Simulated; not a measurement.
# In_Zn in ZnO (P6_3mc), charge −1, part 2 of 2

Wanted: the geometry of In_Zn at charge −1 in ZnO (P6_3mc), and the states that it brings. We take a cell of 72 host atoms with 1 Zn taken out and 1 In put in.

Plane-wave PAW DFT, r2SCAN; relaxation and single points of a defect supercell at fixed charge in a uniform background.

So far: The structure; Relaxing the atoms, r2SCAN.

### 3. Single point

Level of this step: plane-wave PAW DFT, r2SCAN; single point of a charged defect supercell on the structure relaxed with r2SCAN; PAW set soft_1.

Defect states can disperse in a cell of this size, so the energy is taken again at a 2×2×2 shifted mesh, on the relaxed structure. This run also reports how far each state near the gap is spread.

The sampling is now a 2×2×2 shifted mesh.

Input file qm1.point/input.yaml:

```yaml
crystal:
  checkpoint: "../qm1.relax.run"
  host: checkpoint
total_charge: -1
basis:
  ecutwfc: 500
  xc_grid: 2
hamiltonian:
  xc: r2scan
  pseudopotentials: { kind: paw, paw: { folder: soft_1 } }
kpoints:
  mp_grid: { grid: [2, 2, 2], shift: [0.5, 0.5, 0.5] }
scf:
  occupations: { method: fermi_dirac, width: 0.01 }
  max_iter: 80
output:
  forces: true
  eigenvalues: true
  charged_corrections:
    epsilon: [5.3, 5.3, 5.34]
    static_epsilon: [10.07, 10.07, 10.93]
    defect_position: [0.444444, 0.555556, 0.500209]
  eigenstates: { localisation: true }
  populations: true
  band_densities: [{ bands: [v1, v1] }, { bands: [c1, c1] }]
  write_density: true
  write_potential: true
  volumetric_format: npy
checkpoint:
  read: "../qm1.relax.run"
  write: "../qm1.point.run"
  compress: false
  write_wavefunctions: false
  write_every: 100000
```

Started as:

```sh
dft run input.yaml --threads 4 --pin off --max-ram 15073MiB --backend cpu --events-out ev --progress --plain --runs-dir out
```

Numbers of over 12 decimals in the logs are rounded to 6 here.

Log:

```text
[...]
crystal.checkpoint: the structure is that of <dir>, a `relax` run, at its step 5: its result, under r2scan at a charge of -1 e; 72 atoms read, 0 with a starting moment; crystal.structure_sha256 for this input is
[...]
Crystal: 72 atoms, lattice volume = 850.248 Å³
Basis set: ecut = 500 eV, 21561 PW (Γ), exchange–correlation on 144×144×160 points (8 copies of the dense FFT grid, shifted against one another)
Bands: 397, of which v1, the nominal top of the filled ones, is band 325 counted from 1 (324 counted from 0)
Symmetry: 1 space group operations
[...]
k-points: 4 of 8 (time reversal used)
[...]
Stability of the state it starts from, as read at its close in the unpolarized treatment: not read negative (Ritz values of 1 − χ₀K, real part plus size of imaginary part, from 1.0 to 1.1, by its mixing steps under no symmetry)
[...]
SCF iter   8: F=-142493.436685 eV  HF=-142493.436685 eV  |F-HF|=4.92e-9  |Δ(HF+E_count)|=   2.64e-8  Δρ=1.85e-6  dr2=3.18e-8  dr2_τ=1.93e-9  ethr=1.54e-11  ⟨swp⟩=11.5  Hψ=10442  notcnv=0
SCF 1 converged in 8 iterations: F = -142493.436685 eV  dr2 = 3.18e-8
[...]
SCF converged after 8 iterations
Free energy (F): -142493.436685 eV
[...]
Internal energy: -142493.436685 eV  (E = F + TS)
E sigma→0 (E₀):  -142493.436685 eV
Fermi energy:    9.844143 eV
[...]
--- Forces (eV/Å), atoms counted from 1 ---
  atom   1  Zn    -0.02266090    -0.01138350    -0.01211843
  atom   2  Zn    -0.00232809    -0.02578147     0.01095533
  [... 8 atoms left out ...]
  atom  11  O      0.09228203     0.09261724     0.03969031
  [... 2 atoms left out ...]
  atom  14  Zn    -0.03998715    -0.00243097     0.00320160
  [... 20 atoms left out ...]
  atom  35  O     -0.10261479     0.04606685     0.03756898
  atom  36  O      0.00268620    -0.00708260     0.04034482
  atom  37  Zn     0.04070629    -0.01420419     0.04798626
  atom  38  In     0.00348171     0.00239618    -0.01958501
  [... 1 atom left out ...]
  atom  40  O      0.01922851    -0.00149233    -0.12164882
  [... 2 atoms left out ...]
  atom  43  O     -0.03593241    -0.12604851     0.04713290
  [... 2 atoms left out ...]
  atom  46  Zn    -0.01403899     0.03371960     0.01398472
  [... 23 atoms left out ...]
  atom  70  Zn     0.04720144     0.04147034     0.01567682
  [... 2 atoms left out ...]
  max |Σ_I F_I| component: 4.25e-3 eV/Å
[...]
F Makov-Payne    = n/a  (the rows are of the electrons' constant alone; dft place-levels tells what screens the charge)
[...]
--- Band table (eV) ---
[...]
[... further k-points left out ...]
--- Löwdin populations: 72 sites ---
  site symbol       q [e]
     0     Zn     10.5383
     1     Zn     10.5371
  [... 8 atoms left out ...]
    10      O      7.1487
  [... 2 atoms left out ...]
    13     Zn     10.5450
  [... 20 atoms left out ...]
    34      O      7.1488
    35      O      7.3080
    36     Zn     10.5475
    37     In     12.1894
  [... 1 atom left out ...]
    39      O      7.1512
  [... 2 atoms left out ...]
    42      O      7.1489
  [... 2 atoms left out ...]
    45     Zn     10.5450
  [... 23 atoms left out ...]
    69     Zn     10.5401
  [... 2 atoms left out ...]
  spilling = 0.009070 (of n_electrons = 650.000000)
--- Band densities, each state counted as filled ---
  window                                       electrons  max residual (eV)  cut levels
  bands: [v1, v1]                               2.000000             1.6e-9           0
  bands: [c1, c1]                               2.000000             1.3e-4           0
```

Wall time 2.8 min (4 threads of Arm Neoverse V2, shared host); peak memory 7.4 GiB; 11 min of CPU time.

Under r2SCAN at a 2×2×2 shifted mesh the largest force component on this structure is 0.13 eV/Å, so it isn't at rest in these settings.

States next to the filling edge at the first k-point, on the run's own zero (eigenstates.tsv). The participation number counts the atoms that a state is spread over, of 72; bands count from 0.

```
spin  band  energy (eV)  occupation  participation  largest share on  share
both   319        6.667        2.00           46.3               O63   0.04
both   320        6.672        2.00           58.4               O15   0.03
both   321        6.679        2.00           53.9               O44   0.04
both   322        6.819        2.00           57.5               O51   0.03
both   323        6.893        2.00           57.2               O55   0.03
both   324        9.474        2.00           45.7              In38   0.08
both   325       10.226        0.00           41.4              In38   0.09
both   326       10.555        0.00           59.8               O19   0.03
both   327       10.745        0.00           62.4              Zn34   0.03
both   328       11.290        0.00           54.2              In38   0.04
both   329       11.485        0.00           58.0               O63   0.03
```

Under r2SCAN at the first k-point of a 2×2×2 shifted mesh, the highest filled state is spread over 46 of 72 atoms, and the lowest empty one, 0.75 eV above it, is spread over 41 of 72 atoms.

Löwdin populations of the atoms near the centre, and their excess over far atoms of the same element, which can also hold differences between inequivalent host sites (the log counts sites from 0):

```
atom  distance from the centre (Å)  electrons  excess
In38                          0.01     12.189       -
 O35                          2.09      7.149  -0.178
 O43                          2.09      7.149  -0.177
 O11                          2.10      7.149  -0.178
 O40                          2.12      7.151  -0.175
 O36                          3.22      7.308  -0.018
Zn70                          3.27     10.540   0.001
Zn37                          3.27     10.548   0.008
```

Smooth density of the highest filled band in the ac plane at fractional y = 0.556, through the centre, with atoms of Zn and O and In within 0.45 Å of it.

Ten even steps from '0' (-0.01 Å⁻³) to '9' (0.11 Å⁻³), each cell a mean:
```
000100000000100000000100000
000000000000000000000000000
000100000011110000000100000
000000011111111110000000000
100000111111111111100000111
100100111111111111000100111
011210011012310111012210011
012321011017931011013310010
001110111112210111011110000
000001111111111111100000011
100011111221112111110001100
001111111110011111111100000
001111000110011100001100000
001110000112211100011110000
001111000111111100011110000
000111111111111111111000000
000001111110001111100000111
001100111001110111001100011
012210010013420011012210000
012210000012210000012210000
001110000001110000001110000
000000000110011100000000000
000001000110011100000000000
001100000001111000001100000
```
Columns run along a (9.7 Å), rows up along c (10.4 Å). Atoms in or near the plane, at fractional coordinates: Zn at (0.11, 0.00), O at (0.11, 0.19), Zn at (0.11, 0.50), O at (0.11, 0.69), Zn at (0.44, 0.00), O at (0.44, 0.19), In at (0.44, 0.50), O at (0.44, 0.70), Zn at (0.78, 0.00), O at (0.78, 0.19), Zn at (0.78, 0.50), O at (0.78, 0.69).

Smooth density of the lowest empty band in the ac plane at fractional y = 0.556, through the centre, with atoms of Zn and O and In within 0.45 Å of it.

Ten even steps from '_' (-0.01 Å⁻³) to '@' (0.16 Å⁻³), each cell a mean:
```
______..______________....________________..__________
______________________________________________________
______________________________________________________
______________________....____________________________
__________________............________________________
____....____________....::....____________....________
__..::::..__________..--==..__________....::....______
__....::..__________..##@@--..________..::::..________
____......____....__..::::..__....______....__________
____________........................__________________
____________......::::......::........________________
______..____..........____..........____....__________
______..________......____......__________..__________
__________________....::::....________________________
__________________......::....________________________
__________________............________________________
______________________________________________________
______________________......__________________________
____......__________..::--..____________......________
__..::::..__________..::::..____________..::..________
____....______________......____________......________
______________________________________________________
______________________________________________________
______..______________....________________..__________
```
Columns run along a (9.7 Å), rows up along c (10.4 Å). Atoms in or near the plane, at fractional coordinates: Zn at (0.11, 0.00), O at (0.11, 0.19), Zn at (0.11, 0.50), O at (0.11, 0.69), Zn at (0.44, 0.00), O at (0.44, 0.19), In at (0.44, 0.50), O at (0.44, 0.70), Zn at (0.78, 0.00), O at (0.78, 0.19), Zn at (0.78, 0.50), O at (0.78, 0.69).

Valence density in the ac plane at fractional y = 0.556, through the centre, with atoms of Zn and O and In within 0.45 Å of it. It is the smooth field of the valence electrons, not physical close to the nuclei.

Ten steps, logarithmic in the rise over the least value, from '0' (0 e/Å³) to '9' (30 e/Å³), each cell a mean:
```
137852111137852111137852111
112321111112321111112321111
000000000000000000000000000
000000000000000000000000000
000000000001100000000000000
113321111123431111113321111
135642111136652111135642111
146652000136642000146652100
024431000023321000024431000
012210000012210000012210000
025531000135542000024641000
149962000257763100138973100
137851111146653111136852111
112311111123431111112321111
000000000000000000000000000
000000000000000000000000000
000000000000000000000000000
112321111113321111112321111
135642111135642111135642111
146652100136652100136652100
124431000024431000024431000
012210000012210000012210000
024531000024531000024531000
148962100148962100148962100
```
Columns run along a (9.7 Å), rows up along c (10.4 Å). Atoms in or near the plane, at fractional coordinates: Zn at (0.11, 0.00), O at (0.11, 0.19), Zn at (0.11, 0.50), O at (0.11, 0.69), Zn at (0.44, 0.00), O at (0.44, 0.19), In at (0.44, 0.50), O at (0.44, 0.70), Zn at (0.78, 0.00), O at (0.78, 0.19), Zn at (0.78, 0.50), O at (0.78, 0.69).

From the caveats of place-levels on the r2SCAN run of this state at a 2×2×2 shifted mesh, each cut to its opening words:

- charge −1: it parts from the run at its places by a charge that spreads by about 2.6 Å along one vector (1.5 Å or more is wide), by its potential at epsilon [5.3, 5.3, [...]
- charge −1: a band-filling correction moves a carrier to the host's band edge, which changes its energy by -1.637 eV
- charge −1: its alignment with the host at atomic sites is doubtful: the mean over the far sites moves by -0.0582 eV from their farther parts to their nearer, more than [...]
- charge −1: its displacements don't fall off away from the defect: farther atoms stand 0.015 Å off the host's places

### 4. Outcome

| Property | Result |
| --- | --- |
| charge | −1 |
| total moment | none, the run has no spin polarisation |
| energy gained in the first finished relaxation of this state as set up | 1.69 eV, from the randomly displaced start |
| largest displacement from the ideal sites | 0.13 Å |
| neighbours of In38 | O 2.09, O 2.09, O 2.10, O 2.11, O 3.22, Zn 3.27, Zn 3.27, Zn 3.27, Zn 3.27, Zn 3.27, Zn 3.27, Zn 3.27, Zn 3.28, Zn 3.28 Å |
| move of In38 off its site | 0.00 Å |
| highest filled state at the first k-point | spread over 46 of 72 atoms |
| lowest empty state at the first k-point | 0.75 eV above it, spread over 41 of 72 atoms |

In words: At charge −1 the cell relaxes by 1.69 eV from its start (a figure that depends in part on that start) in its first finished relaxation; after the last one (r2SCAN) atoms stand up to 0.13 Å from the ideal sites; at the first k-point the highest filled state is spread over 46 of 72 atoms and the lowest empty one lies 0.75 eV above it. place-levels (r2SCAN) holds charge −1 at 0 μB (lowest) and 2 μB (0.95 eV over the lowest), and puts (0/−1) at 1.29 eV (with band filling) above the valence top, with a gap of 1.23 eV. The energy fell by 1.689 eV from the randomly displaced start; against the sites as typed, O40 ends farthest off, by 0.13 Å, once the mean shift is taken out. Against a neutral run at the same places, place-levels reads the difference in charge as wide (2.59 Å where it is widest against the cell, wide from 1.46 Å); the carrier so read can be that of either run. Under r2SCAN at a 2×2×2 shifted mesh, the place-levels run that reads this state adds a band-filling term of -1.64 eV, which it does where it finds carriers beyond a band edge of the host. Limits: r2SCAN makes the gap too small and tends to spread out bound carriers; spin–orbit coupling, which can matter with heavy atoms, is left out; force components of up to 0.13 eV/Å remain in a run at the final settings.

[Logs are printed without paths, hosts, clocks, repeated set-up lines and the standing remarks that a program may print on its own settings, such as how far it seeks lower states.]

[Hosts, paths, dates, database ids (printed as entryN), source tags and the programs' standing remarks are cut or masked in the printed files.]

[A defect's name tells the site on which it was built; relaxed atoms can leave that site.]

[For some hosts the program warned that the k-mesh of the response run may be too coarse for force constants and the static dielectric constant; such warnings are not shown here.]
